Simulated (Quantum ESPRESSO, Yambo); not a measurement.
# Quasiparticle gap of SnS2 (P-3m1) in Yambo, part 2 of 3

How does a plane-wave GW calculation on SnS2 (P-3m1) run from the first input to the gap?

Quantum ESPRESSO 7.5 and Yambo 5.3.0; PBE and many-body steps on it, plane waves. Known limits of the many-body steps: not at the basis limit; no spin-orbit coupling; coarse k mesh.

So far. Step 2 (Ground state): The gap is indirect, with the least direct gap 0.44 eV higher. Step 3 (Bands along the symmetry lines): The gap is 1.368 eV, −0.076 eV from the run before at this level.

### Step 4. Empty states on the mesh, 3×3×2 mesh, 117 bands

Level of this step: DFT, PBE, plane waves, norm-conserving pseudopotentials (Quantum ESPRESSO).

The sums over transitions need many empty states on a uniform mesh; this step solves for them.

The input, pw.in:

```
&control
  calculation = 'nscf'
  prefix = 'x'
  outdir = 'o'
  pseudo_dir = 'pseudo'
/
&system
  ibrav = 0
  nat = 3
  ntyp = 2
  ecutwfc = 84.0
  nbnd = 117
  force_symmorphic = .true.
/
&electrons
  conv_thr = 1e-9
  electron_maxstep = 80
  diago_full_acc = .true.
  diago_thr_init = 5e-6
/
ATOMIC_SPECIES
  Sn 118.71 Sn.upf
  S 32.06 S.upf
CELL_PARAMETERS angstrom
  3.6455998776 0.0000000284 0.0000000000
  -1.8227999634 3.1571820918 0.0000000000
  0.0000000000 0.0000000000 5.8934000000
ATOMIC_POSITIONS crystal
  Sn 0.0000000000 0.0000000000 0.0000000000
  S 0.3333333333 0.6666666667 0.2527495610
  S 0.6666666667 0.3333333333 0.7472504390
K_POINTS automatic
  3 3 2 0 0 0
```

Run with:

```console
$ OMP_NUM_THREADS=1 mpirun -n 16 pw.x -nk 4 -in pw.in > pw.out
```

The program printed:

```text
[banner, memory and clock lines left out]
Program PWSCF v.7.5 starts

     Atomic positions and unit cell read from directory:
     o/x.save/

     Message from routine setup:
     using ibrav=0 with symmetry is DISCOURAGED, use correct ibrav instead

     bravais-lattice index     =            0
     lattice parameter (alat)  =       6.8892  a.u.
     unit-cell volume          =     457.7530 (a.u.)^3
     number of atoms/cell      =            3
     number of atomic types    =            2
     number of electrons       =        34.00
     number of Kohn-Sham states=          117
     kinetic-energy cutoff     =      84.0000  Ry
     charge density cutoff     =     336.0000  Ry
     Exchange-correlation= PBE
                           (   1   4   3   4   0   0   0)

     celldm(1)=   6.889185  celldm(2)=   0.000000  celldm(3)=   0.000000
     celldm(4)=   0.000000  celldm(5)=   0.000000  celldm(6)=   0.000000

     crystal axes: (cart. coord. in units of alat)
               a(1) = (   1.000000   0.000000   0.000000 )
               a(2) = (  -0.500000   0.866025   0.000000 )
               a(3) = (   0.000000   0.000000   1.616579 )

     reciprocal axes: (cart. coord. in units 2 pi/alat)
               b(1) = (  1.000000  0.577350 -0.000000 )
               b(2) = ( -0.000000  1.154701  0.000000 )
               b(3) = (  0.000000 -0.000000  0.618590 )
     Pseudo is Norm-conserving + core correction, Zval = 22.0
     Generated using ONCVPSP code by D. R. Hamann
     Using radial grid of 1628 points,  6 beta functions with:
     Pseudo is Norm-conserving + core correction, Zval =  6.0
     Generated using ONCVPSP code by D. R. Hamann
     Using radial grid of 1146 points,  6 beta functions with:
     Sn               22.00   118.71000     Sn( 1.00)
     S                 6.00    32.06000     S ( 1.00)

     12 Sym. Ops., with inversion, found

   Cartesian axes

     site n.     atom                  positions (alat units)
         1        Sn     tau(   1) = (   0.0000000   0.0000000   0.0000000  )
         2        S      tau(   2) = (  -0.0000000   0.5773503   0.4085896  )
         3        S      tau(   3) = (   0.5000000   0.2886751   1.2079893  )

     number of k points=     6
                       cart. coord. in units 2pi/alat
        k(    1) = (   0.0000000   0.0000000   0.0000000), wk =   0.1111111
        k(    2) = (   0.0000000   0.0000000  -0.3092951), wk =   0.1111111
        k(    3) = (  -0.0000000   0.3849002   0.0000000), wk =   0.6666667
        k(    4) = (  -0.0000000   0.3849002  -0.3092951), wk =   0.6666667
        k(    5) = (   0.3333333   0.5773503   0.0000000), wk =   0.2222222
        k(    6) = (   0.3333333   0.5773503  -0.3092951), wk =   0.2222222

     Dense  grid:    47651 G-vectors     FFT dimensions: (  45,  45,  72)

     The potential is recalculated from file :
     o/x.save/charge-density

     Starting wfcs are   21 randomized atomic wfcs +   96 random wfcs

     Band Structure Calculation

     End of band structure calculation

          k = 0.0000 0.0000 0.0000 (  5931 PWs)   bands (ev):

  -121.4968 -77.2761 -77.2761 -77.2675 -13.5095 -13.5095 -13.4680 -13.4415
   -13.4415  -6.3001  -4.2810   1.7480   6.8768   6.8768   7.1263   7.1263
     7.4434   9.3638  11.1719  12.9221  12.9221  16.3131  16.9771  16.9771
[...]
[... 3 further rows ...]
[...]
72.6554  73.1009  73.1009  73.2911  73.5791

          k = 0.0000 0.0000-0.3093 (  5936 PWs)   bands (ev):

[...]
[... 3 further rows ...]
[...]
69.8941  70.1089  71.1854  71.3827  73.0943

          k =-0.0000 0.3849 0.0000 (  5960 PWs)   bands (ev):

[...]
51.3272  51.8013  52.0656  52.7524  53.2977  53.7243  54.3649  55.2286
     [... 3 further rows ...]
    68.9548  69.5324  69.6048  70.2432  70.3209  70.6936  72.4925  72.6224
    73.0970  73.2621  73.3563  74.0656  74.1608

          k =-0.0000 0.3849-0.3093 (  5940 PWs)   bands (ev):

     [... further k-points ...]

     highest occupied, lowest unoccupied level (ev):     7.4434    9.3137

     XML data file, pseudopotentials, collected wavefunctions
```

The job ended after 4 s (16 MPI ranks of Arm Neoverse V2, shared host; peak memory 0.95 GiB).

This step gave:

| Item | Value |
| --- | --- |
| gap | 1.870 eV |
| k of the valence top | 0, 0, 0 |
| k of the conduction bottom | 0, 0.3333, -0.5 |
| least direct gap | 1.920 eV |
| k points computed | 6 |
| lowest point of the top converged band, above the valence top | 65.6509 eV |

On this mesh the gap is 1.870 eV. The earlier step found 1.444 eV, so this mesh misses an edge.

### Step 5. Conversion and set-up

This step: Yambo 5.3.0; conversion and set-up on PBE, plane waves, norm-conserving pseudopotentials.

The states are converted to the many-body program's format and the q mesh is built.

Run with:

```console
$ (cd o/x.save; p2y > p2y.log; mv SAVE ../..); yambo > setup.log
```

The program printed:

```text
 Yambo, version 5.3.0

 [02] CORE Variables Setup
 =========================

  [02.01] Unit cells
  ==================

  Cell kind             :  HCP
  Atoms in the cell     :  Sn  S
  number of Sn atoms    :  1
  number of S  atoms    :  2

  List of atomic masses
  Mass of Sn    :  118.7100
  Mass of S     :  32.06000

  List of atomic coordinates    : [cc]
  Sn1       :  0.000000  0.000000  0.000000  order 1
  S1       : -0.313360E-7   3.97747      2.81485     order 2
  S2       :  3.444593  1.988737  8.322062  order 3

  Alat factors          :   6.88919   5.96621  11.13691 [a.u.]
  Direct lattice volume :  457.7530 [a.u.]
  Direct lattice vectors:  A[ 1 ]  A[ 2 ]  A[ 3 ]
   A[ 1 ]:   1.00000     0.899536E-8   0.00000     [iru]
    6.88919     0.536682E-7   0.00000     [cc]
   A[ 2 ]: -0.500000  1.000000  0.000000  [iru]
  -3.444593  5.966209  0.000000  [cc]
   A[ 3 ]:  0.000000  0.000000  1.000000  [iru]
    0.00000   0.00000  11.13691  [cc]

  Recip. lattice volume :  0.541887 [a.u.]
  Recip. lattice vectors:  B[ 1 ]  B[ 2 ]  B[ 3 ]
   B[ 1 ]:  1.000000  0.500000  0.000000  [iku]
   0.912036  0.526564 -0.000000  [cc]
   B[ 2 ]: -0.899536E-8   1.00000      0.00000     [iku]
  -0.820410E-8   1.05313      0.00000     [cc]
   B[ 3 ]:  0.000000  0.000000  1.000000  [iku]
   0.000000 -0.000000  0.564177  [cc]

  [02.02] Symmetries
  ==================

  Inversion symmetry    : yes
  Spatial inversion     : yes
  Inversion index       :   7
  K-space Time-reversal : no
  Magnetic symmetries   : no
  Group table correct   : yes
  Symmetries units      :  [cc]

   [S  1]:   1.0000      0.31582E-24   0.0000      0.18567E-15   1.0000       0.0000       0.0000       0.0000       1.0000
   [S  2]:   1.00000     0.155804E-7   0.00000     0.155835E-7  -1.00000      0.00000      0.00000      0.00000     -1.00000
   [S  3]: -0.500000  0.866025  0.000000 -0.866025 -0.500000  0.000000  0.000000  0.000000  1.000000
[...]
[S 11]:  0.500000  0.866025  0.000000  0.866025 -0.500000  0.000000  0.000000  0.000000  1.000000
   [S 12]:  0.500000 -0.866025  0.000000 -0.866025 -0.500000  0.000000  0.000000  0.000000  1.000000

  [02.03] Reciprocal space
  ========================

  nG shells         :  2195
  nG charge         :   47651
  nG WFs            :   7293
  nC WFs            :   6000
  G-vecs. in first 80 shells:  [ Number ]
     1    3    9   11   23   35   37   43   55
    67   73   85   97   99  111  123  135  147
   159  161  185  197  221  233  245  251  263
[...]
941   965   977   989  1001  1013  1015  1039
  ...
  Shell energy in first 80 shells:  [ mHa ]
[...]
9509.23      9611.09      9755.38      10016.4      10185.4      10305.0      10536.3      10633.2      10695.4
    10720.2      10740.0      11172.8      11187.7      11419.0      11645.3      11680.0      11804.5      11849.1
[...]
K_min[ 3 ] : -0.33333      0.45917E-11   0.0000     [rlu]
  Grid dimensions      :  2  3  3
  K lattice UC volume  :  0.030105 [a.u.]

  IBZ K-points                                      :   6
  BZ  K-points                                      :  18

  K/Q-points units:
  rlu = crystal or reduced units; cc = cartesian coordinates; iku = interal k-units

  K [1]          [rlu]:  0.000000  0.000000  0.000000
         WF components:   5931
  K [2]          [rlu]:  0.000000  0.000000 -0.500000
         WF components:   5936
  K [3]          [rlu]:  0.75662E-24  0.33333       0.0000
         WF components:   5960
  K [4]          [rlu]:  0.75662E-24  0.33333     -0.50000
         WF components:   5940
  K [5]          [rlu]:  0.333333  0.333333  0.000000
         WF components:   6000
  K [6]          [rlu]:  0.333333  0.333333 -0.500000
         WF components:   5952

  [02.05] Energies & Occupations
  ==============================

  [X] === General ===
  [X] Electronic Temperature                        :  0.000000  0.000000 [eV K]
  [X] Bosonic    Temperature                        :  0.000000  0.000000 [eV K]
  [X] Finite Temperature mode                       : no
  [X] El. density                                   :  0.50124E+24 [cm-3]
  [X] Fermi Level                                   :  7.443393 [eV]

  [X] === Gaps and Widths ===
  [X] Conduction Band Min                           :  1.870316 [eV]
  [X] Valence Band Max                              :  0.000000 [eV]
  [X] Filled Bands                                  :  17
  [X] Empty Bands                                   :   18  117
  [X] Direct Gap                                    :  1.920362 [eV]
  [X] Direct Gap localized at k                     :  1
  [X] Indirect Gap                                  :  1.870316 [eV]
  [X] Indirect Gap between kpts                     :   1   4
  [X] Last valence band width                       :  1.427714 [eV]
  [X] 1st conduction band width                     :  1.258406 [eV]

  E @ K [1]:  [eV]
  -128.9401  -84.7195  -84.7195  -84.7109  -20.9529  -20.9529  -20.9114  -20.8849
[...]
occ @ K [1]
[...]
E @ K [2]:  [eV]
[...]
occ @ K [2]
[...]
E @ K [3]:  [eV]
[...]
occ @ K [3]
[...]
E @ K [4]:  [eV]
[...]
occ @ K [4]
[...]
E @ K [5]:  [eV]
[...]
occ @ K [5]
[...]
E @ K [6]:  [eV]
[...]
occ @ K [6]
[...]
0.000000  0.000000  0.000000  0.000000  0.000000  0.000000  0.000000  0.000000
   0.000000  0.000000  0.000000  0.000000  0.000000  0.000000  0.000000  0.000000

 [03] Transferred momenta grid and indexing
 ==========================================

 IBZ Q-points                                      :   6
 BZ  Q-points                                      :  18

 K/Q-points units:
 rlu = crystal or reduced units; cc = cartesian coordinates; iku = interal k-units

 Q [1]          [rlu]:  0.000000  0.000000  0.000000
 Q [2]          [rlu]:  0.000000  0.000000 -0.500000
 Q [3]          [rlu]:  0.71465E-16  0.33333       0.0000
 Q [4]          [rlu]:  0.71465E-16  0.33333     -0.50000
 Q [5]          [rlu]:  0.333333  0.333333  0.000000
 Q [6]          [rlu]:  0.333333  0.333333 -0.500000

  [03.01] X indexes
  =================

   [03.01.01] Sigma indexes
   ========================

 [06] Game Over & Game summary
```

[end of part 2 of 3]

[Paths, hosts, dates, memory and timing lines, banners, echoed tables and standing remarks are left out of the program output.]

[Logs are printed without paths, hosts, clocks, repeated set-up lines and the standing remarks that a program may print on its own settings, such as how far it seeks lower states.]

[Runs of the session that timed out or met a known fault of the program may be left out.]

[Hosts, paths, dates, database ids (printed as entryN), source tags and the programs' standing remarks are cut or masked in the printed files.]
